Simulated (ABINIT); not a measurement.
## K2S (Fm-3m): G0W0 in ABINIT against the screening cutoff in the self-energy

Wanted: the cheapest screening cutoff in the self-energy that holds the gap of K2S (Fm-3m).

Main program and level: ABINIT 10.8.3; PBE and many-body steps on it, plane waves.

## 1. Starting point

Symmetry: Fm-3m, No. 225, cubic system. The conventional cell has a = 7.391 Å, b = 7.391 Å, c = 7.391 Å, α = 90.00°, β = 90.00°, γ = 90.00°. Nearest to K lie 4 S at 3.20 Å. Nearest to S lie 8 K at 3.20 Å. Farther neighbours and most contacts between anions are not listed.

The cell and positions come from the Crystallography Open Database and are kept as given unless a step says otherwise.

## 2. Screening, 2×2×2 mesh, 176 bands, screening to 176.9 eV

This step: ABINIT 10.8.3; RPA screening on PBE, plane waves, norm-conserving pseudopotentials.

The RPA dielectric matrix is built and inverted for each q.

Contents of run.abi:

```
acell 3*1.0 Angstrom
rprim 
  -0.000000000000 3.695500000000 3.695500000000
  3.695500000000 -0.000000000000 3.695500000000
  3.695500000000 3.695500000000 -0.000000000000
ntypat 2
znucl 19 16
natom 3
typat 1 1 2
xred 
  0.250000000000 0.250000000000 0.250000000000
  0.750000000000 0.750000000000 0.750000000000
  0.000000000000 0.000000000000 0.000000000000
pp_dirpath "pseudos"
pseudos "K.upf, S.upf"
ecut 33
ngkpt 2 2 2
nshiftk 1
shiftk 0 0 0
kptopt 1
chksymbreak 0
istwfk *1
occopt 1
irdwfk 1
optdriver 3
nband 176
ecuteps 6.5
inclvkb 2
awtr 1
symchi 1
indata_prefix "in"
outdata_prefix "out"
tmpdata_prefix "tmp"
```

Run with:

```sh
$ OMP_NUM_THREADS=1 mpirun -n 4 abinit run.abi > log
```

The program printed:

```text
.Version 10.8.3 of ABINIT. v10.8.2 released Aug 2026.

 Symmetries : space group Fm -3 m (#225); Bravais cF (face-center cubic)
[... echo of the input left out ...]
== DATASET  1 ==================================================================
-   mpi_nproc: 4, omp_nthreads: 1 (-1 if OMP is not activated)

--- !DatasetInfo
iteration_state: {dtset: 1, }
dimensions: {natom: 3, nkpt: 3, mband: 176, nsppol: 1, nspinor: 1, nspden: 1, mpw: 6218, }
cutoff_energies: {ecut:  33.0, pawecutdg:  -1.0, }
electrons: {nelect:   2.40000000E+01, charge:   0.00000000E+00, occopt:   1.00000000E+00, tsmear:   1.00000000E-02, }

 SCREENING: Calculation of the susceptibility and dielectric matrices

 Based on a program developped by R.W. Godby, V. Olevano, G. Onida, and L. Reining.
 Incorporated in ABINIT by V. Olevano, G.-M. Rignanese, and M. Torrent.
.Using double precision arithmetic ; gwpc =  8

[... cell and pseudopotentials left out ...]
--------------------------------------------------------------------------------

 ==== K-mesh for the wavefunctions ====
 Number of points in the irreducible wedge :     3
[... list of points left out ...]
 Together with 48 symmetry operations and time-reversal symmetry
 yields     8 points in the full Brillouin Zone.

 ==== Q-mesh for the screening function ====
 Number of points in the irreducible wedge :     3
[... list of points left out ...]
 Together with 48 symmetry operations and time-reversal symmetry
 yields     8 points in the full Brillouin Zone.

 setmesh: FFT mesh size selected  =    40x   40x   40
          total number of points  =        64000

 vcoul_init : cutoff-mode = AUXILIARY_FUNCTION
 q-points for optical limit:   1
     1)      0.000010    0.000020    0.000030

- screening: taking advantage of time-reversal symmetry
- Maximum band index for partially occupied states nbvw = 12
- Remaining bands to be divided among processors   nbcw = 164
- Number of bands treated by each node ~41

 Number of electrons calculated from density =   24.0000; Expected =   24.0000
 average of density, n =  0.035234
 r_s =    1.8923
 omega_plasma =   18.1067 [eV]

 calculating chi0 at frequencies [eV] :
  1    0.000000E+00    0.000000E+00
  2    0.000000E+00    1.810665E+01

--------------------------------------------------------------------------------
  q-point number  1        q = ( 0.000000, 0.000000, 0.000000) [r.l.u.]
--------------------------------------------------------------------------------
[... chi0 elements left out ...]
 For q-point:  0.000010 0.000020 0.000030
  dielectric constant =   3.5186
  dielectric constant without local fields =   4.2880

  Average fulfillment of the sum rule on Im[epsilon] for q-point    1 :     71.89  [%]
[... wings left out ...]
  q-point number  2        q = ( 0.500000, 0.000000, 0.000000) [r.l.u.]
--------------------------------------------------------------------------------
[... chi0 elements left out ...]
  Average fulfillment of the sum rule on Im[epsilon] for q-point    2 :     75.26  [%]

 [... 1 further q-points ...]
```

Elapsed: 12 s, on 4 MPI ranks of Arm Neoverse V2, shared host; peak memory 1.2 GiB; 49 s of CPU time.

Numbers from this step:

```yaml
eps_infinity_with_local_fields_on_this_mesh_along_the_program_s_q_direction: 3.519
the_same_without_local_fields: 4.288
plasma_frequency: 18.11 eV
plane_waves_in_the_screening_matrix: 537
```

Local fields lower ε∞ by 18 %. On a Γ-centred mesh this coarse the value itself is usually too large, while a short band sum pulls it down.

## 3. 0.7 Ha

This step: G0W0 on PBE, plane waves, norm-conserving pseudopotentials.

run.abi: that of step 2 with these lines changed.

```diff
@@ -24,8 +24,17 @@
 irdwfk 1
-optdriver 3
+optdriver 4
 nband 176
-ecuteps 6.5
-inclvkb 2
-awtr 1
-symchi 1
+gwcalctyp 0
+ecutsigx 33
+symsigma 1
+nkptgw 2
+kptgw 
+  0.5000000000 0.5000000000 0.0000000000
+  0.0000000000 0.0000000000 0.0000000000
+bdgw 
+  11 14
+  10 15
+ecuteps 0.7
+irdscr 1
+ppmodel 1
 indata_prefix "in"
```

The program printed:

```text
.Version 10.8.3 of ABINIT. v10.8.2 released Aug 2026.

 Symmetries : space group Fm -3 m (#225); Bravais cF (face-center cubic)
[... echo of the input left out ...]
== DATASET  1 ==================================================================
-   mpi_nproc: 4, omp_nthreads: 1 (-1 if OMP is not activated)

--- !DatasetInfo
iteration_state: {dtset: 1, }
dimensions: {natom: 3, nkpt: 3, mband: 176, nsppol: 1, nspinor: 1, nspden: 1, mpw: 6218, }
cutoff_energies: {ecut:  33.0, pawecutdg:  -1.0, }
electrons: {nelect:   2.40000000E+01, charge:   0.00000000E+00, occopt:   1.00000000E+00, tsmear:   1.00000000E-02, }

 SIGMA: Calculation of the GW corrections

 Based on a program developped by R.W. Godby, V. Olevano, G. Onida, and L. Reining.
 Incorporated in ABINIT by V. Olevano, G.-M. Rignanese, and M. Torrent.
.Using double precision arithmetic ; gwpc =  8

[... cell and pseudopotentials left out ...]
--------------------------------------------------------------------------------

 ==== K-mesh for the wavefunctions ====
 Number of points in the irreducible wedge :     3
[... list of points left out ...]
 Together with 48 symmetry operations and time-reversal symmetry
 yields     8 points in the full Brillouin Zone.

 ==== Q-mesh for screening function ====
 Number of points in the irreducible wedge :     3
[... list of points left out ...]
 Together with 48 symmetry operations and time-reversal symmetry
 yields     8 points in the full Brillouin Zone.

 vcoul_init : cutoff-mode = AUXILIARY_FUNCTION
 q-points for optical limit:   1
     1)      0.000010    0.000020    0.000030
 setmesh: FFT mesh size selected  =    54x   54x   54
          total number of points  =       157464

 Number of electrons calculated from density =   24.0000; Expected =   24.0000
 average of density, n =  0.035234
 r_s =    1.8923
 omega_plasma =   18.1067 [eV]

 === KS Band Gaps ===
  >>>> For spin  1
   Minimum direct gap =   2.5968 [eV], located at k-point      :   0.0000  0.0000  0.0000
   Fundamental gap    =   2.3953 [eV], Top of valence bands at :   0.5000  0.5000  0.0000
                                       Bottom of conduction at :   0.0000  0.0000  0.0000
 SIGMA fundamental parameters:
 PLASMON POLE MODEL  1
 number of plane-waves for SigmaX                 6183
 number of plane-waves for SigmaC and W             15
 number of plane-waves for wavefunctions          6183
 number of bands                                   176
 number of independent spin polarizations            1
 number of spinorial components                      1
 number of k-points in IBZ                           3
 number of q-points in IBZ                           3
 number of symmetry operations                      48
 number of k-points in BZ                            8
 number of q-points in BZ                            8
 number of frequencies for dSigma/dE                 9
 frequency step for dSigma/dE [eV]                0.25
 number of omega for Sigma on real axis              0
 max omega for Sigma on real axis  [eV]           0.00
 zcut for avoiding poles [eV]                     0.10

 EPSILON^-1 parameters (SCR file):
 dimension of the eps^-1 matrix on file            537
 dimension of the eps^-1 matrix used                15
 number of plane-waves for wavefunctions          6183
 number of bands                                   176
 number of q-points in IBZ                           3
 number of frequencies                               2
 number of real frequencies                          1
 number of imag frequencies                          1

 matrix elements of self-energy operator (all in [eV])

 Perturbative Calculation

--- !SelfEnergy_ee
iteration_state: {dtset: 1, }
kpoint     : [   0.500,    0.500,    0.000, ]
spin       : 1
KS_gap     :    3.516
QP_gap     :    4.717
Delta_QP_KS:    1.201
data: !SigmaeeData |
     Band     E0 <VxcDFT>   SigX SigC(E0)      Z dSigC/dE  Sig(E)    E-E0       E
       11   1.680 -12.042 -15.038   2.105   0.826  -0.211 -12.777  -0.735   0.945
       12   1.680 -12.042 -15.038   2.105   0.826  -0.211 -12.777  -0.735   0.945
       13   5.196  -5.893  -2.507  -2.836   0.847  -0.180  -5.427   0.466   5.663
       14   6.983  -8.456  -3.827  -2.898   0.845  -0.183  -6.993   1.463   8.446

--- !SelfEnergy_ee
iteration_state: {dtset: 1, }
kpoint     : [   0.000,    0.000,    0.000, ]
spin       : 1
KS_gap     :    2.597
QP_gap     :    3.849
Delta_QP_KS:    1.252
data: !SigmaeeData |
     Band     E0 <VxcDFT>   SigX SigC(E0)      Z dSigC/dE  Sig(E)    E-E0       E
       10   1.479 -11.640 -14.598   2.078   0.825  -0.213 -12.365  -0.725   0.753
       11   1.479 -11.640 -14.598   2.078   0.825  -0.213 -12.365  -0.725   0.753
       12   1.479 -11.640 -14.598   2.078   0.825  -0.213 -12.365  -0.725   0.753
       13   4.075  -6.259  -2.801  -2.837   0.848  -0.179  -5.732   0.527   4.602
       14   7.147  -8.988  -4.067  -2.923   0.845  -0.184  -7.300   1.687   8.835
       15   7.147  -8.988  -4.067  -2.923   0.845  -0.184  -7.300   1.687   8.835

== END DATASET(S) ==============================================================
================================================================================

 -outvars: echo values of variables after computation  --------
           etotal      0.0000000000E+00
            nband         176
             nkpt           3
          spgroup         225
 [... the other variables as echoed above ...]

 Calculation completed.
```

It took 3.1 s on 4 MPI ranks; peak memory 0.73 GiB; 12 s of CPU time.

This step gave:

| Item | Value |
| --- | --- |
| G0W0 gap on the points computed | 3.657 eV |
| starting gap on the mesh | 2.395 eV |
| k of the valence top | 0.5, 0.5, 0 |
| k of the conduction bottom | 0, 0, 0 |
| Z at the valence top | 0.826 |
| Z at the conduction bottom | 0.848 |
| least direct G0W0 gap on the computed points | 3.849 eV |

## 4. 1.3 Ha

run.abi: that of step 3 with these lines changed.

```diff
@@ -36,3 +36,3 @@
   10 15
-ecuteps 0.7
+ecuteps 1.3
 irdscr 1
```

The program printed:

```text
.Version 10.8.3 of ABINIT. v10.8.2 released Aug 2026.

 Symmetries : space group Fm -3 m (#225); Bravais cF (face-center cubic)
[... echo of the input left out ...]
== DATASET  1 ==================================================================
-   mpi_nproc: 4, omp_nthreads: 1 (-1 if OMP is not activated)

--- !DatasetInfo
iteration_state: {dtset: 1, }
dimensions: {natom: 3, nkpt: 3, mband: 176, nsppol: 1, nspinor: 1, nspden: 1, mpw: 6218, }
cutoff_energies: {ecut:  33.0, pawecutdg:  -1.0, }
electrons: {nelect:   2.40000000E+01, charge:   0.00000000E+00, occopt:   1.00000000E+00, tsmear:   1.00000000E-02, }

 SIGMA: Calculation of the GW corrections

 Based on a program developped by R.W. Godby, V. Olevano, G. Onida, and L. Reining.
 Incorporated in ABINIT by V. Olevano, G.-M. Rignanese, and M. Torrent.
.Using double precision arithmetic ; gwpc =  8

[... cell and pseudopotentials left out ...]
--------------------------------------------------------------------------------

 ==== K-mesh for the wavefunctions ====
 Number of points in the irreducible wedge :     3
[... list of points left out ...]
 Together with 48 symmetry operations and time-reversal symmetry
 yields     8 points in the full Brillouin Zone.

 ==== Q-mesh for screening function ====
 Number of points in the irreducible wedge :     3
[... list of points left out ...]
 Together with 48 symmetry operations and time-reversal symmetry
 yields     8 points in the full Brillouin Zone.

 vcoul_init : cutoff-mode = AUXILIARY_FUNCTION
 q-points for optical limit:   1
     1)      0.000010    0.000020    0.000030
 setmesh: FFT mesh size selected  =    54x   54x   54
          total number of points  =       157464

 Number of electrons calculated from density =   24.0000; Expected =   24.0000
[...]
number of omega for Sigma on real axis              0
 max omega for Sigma on real axis  [eV]           0.00
 zcut for avoiding poles [eV]                     0.10

 EPSILON^-1 parameters (SCR file):
 dimension of the eps^-1 matrix on file            537
 dimension of the eps^-1 matrix used                59
 number of plane-waves for wavefunctions          6183
 number of bands                                   176
 number of q-points in IBZ                           3
 number of frequencies                               2
 number of real frequencies                          1
 number of imag frequencies                          1

 matrix elements of self-energy operator (all in [eV])

 Perturbative Calculation

--- !SelfEnergy_ee
iteration_state: {dtset: 1, }
kpoint     : [   0.500,    0.500,    0.000, ]
spin       : 1
KS_gap     :    3.516
QP_gap     :    4.734
Delta_QP_KS:    1.218
data: !SigmaeeData |
     Band     E0 <VxcDFT>   SigX SigC(E0)      Z dSigC/dE  Sig(E)    E-E0       E
       11   1.680 -12.042 -15.038   1.976   0.789  -0.267 -12.846  -0.804   0.876
       12   1.680 -12.042 -15.038   1.976   0.789  -0.267 -12.846  -0.804   0.876
       13   5.196  -5.893  -2.507  -2.897   0.845  -0.183  -5.479   0.414   5.610
[...]
--- !SelfEnergy_ee
iteration_state: {dtset: 1, }
kpoint     : [   0.000,    0.000,    0.000, ]
spin       : 1
KS_gap     :    2.597
QP_gap     :    3.806
Delta_QP_KS:    1.209
data: !SigmaeeData |
     Band     E0 <VxcDFT>   SigX SigC(E0)      Z dSigC/dE  Sig(E)    E-E0       E
[...]
14   7.147  -8.988  -4.067  -3.198   0.836  -0.196  -7.547   1.441   8.588
       15   7.147  -8.988  -4.067  -3.198   0.836  -0.196  -7.547   1.441   8.588

== END DATASET(S) ==============================================================
================================================================================

 -outvars: echo values of variables after computation  --------
           etotal      0.0000000000E+00
            nband         176
             nkpt           3
          spgroup         225
 [... the other variables as echoed above ...]

 Calculation completed.
```

Elapsed: 3.3 s, on 4 MPI ranks; peak memory 0.76 GiB.

This step gave:

* G0W0 gap on the points computed: 3.594 eV
* starting gap on the mesh: 2.395 eV
* k of the valence top: 0.5, 0.5, 0
* k of the conduction bottom: 0, 0, 0
* Z at the valence top: 0.789
* Z at the conduction bottom: 0.843
* least direct G0W0 gap on the computed points: 3.806 eV

## 5. 2.3 Ha

The self-energy is evaluated for the states that the input lists, and the levels follow from it, in one-shot runs by the linearised quasiparticle equation.

run.abi: that of step 4 with these lines changed.

```diff
@@ -36,3 +36,3 @@
   10 15
-ecuteps 1.3
+ecuteps 2.3
 irdscr 1
```

The program printed:

```text
.Version 10.8.3 of ABINIT. v10.8.2 released Aug 2026.

 Symmetries : space group Fm -3 m (#225); Bravais cF (face-center cubic)
[... echo of the input left out ...]
== DATASET  1 ==================================================================
-   mpi_nproc: 4, omp_nthreads: 1 (-1 if OMP is not activated)

--- !DatasetInfo
iteration_state: {dtset: 1, }
dimensions: {natom: 3, nkpt: 3, mband: 176, nsppol: 1, nspinor: 1, nspden: 1, mpw: 6218, }
cutoff_energies: {ecut:  33.0, pawecutdg:  -1.0, }
[...]
Band     E0 <VxcDFT>   SigX SigC(E0)      Z dSigC/dE  Sig(E)    E-E0       E
[...]
14   7.147  -8.988  -4.067  -3.216   0.834  -0.198  -7.565   1.423   8.570
       15   7.147  -8.988  -4.067  -3.216   0.834  -0.198  -7.565   1.423   8.570

== END DATASET(S) ==============================================================
================================================================================

 -outvars: echo values of variables after computation  --------
           etotal      0.0000000000E+00
            nband         176
             nkpt           3
          spgroup         225
 [... the other variables as echoed above ...]

 Calculation completed.
```

Elapsed: 4 s, on 4 MPI ranks; peak memory 0.74 GiB.

This step gave:

```yaml
g0w0_gap_on_the_points_computed: 3.716 eV
starting_gap_on_the_mesh: 2.395 eV
k_of_the_valence_top: 0.5, 0.5, 0
k_of_the_conduction_bottom: 0, 0, 0
least_direct_g0w0_gap_on_the_computed_points: 3.924 eV
```

The gap on the mesh goes from 2.40 eV to 3.72 eV, a correction of +1.32 eV.

[end of part 1 of 2]

[Paths, hosts, dates, memory and timing lines, banners, echoed tables and standing remarks are left out of the program output.]

[Logs are printed without paths, hosts, clocks, repeated set-up lines and the standing remarks that a program may print on its own settings, such as how far it seeks lower states.]

[Runs of the session that timed out or met a known fault of the program may be left out.]

[Hosts, paths, dates, database ids (printed as entryN), source tags and the programs' standing remarks are cut or masked in the printed files.]

[G0W0 gaps are taken among the corrected bands and points alone; a level outside them can change the order at an edge.]

[Where the unnamed code stands beside ABINIT at settings called matched, ABINIT's density can come from a denser mesh and the files from another edition; pairs whose starting gaps differed by over 0.03 eV were left out, so agreement reads better than it is.]
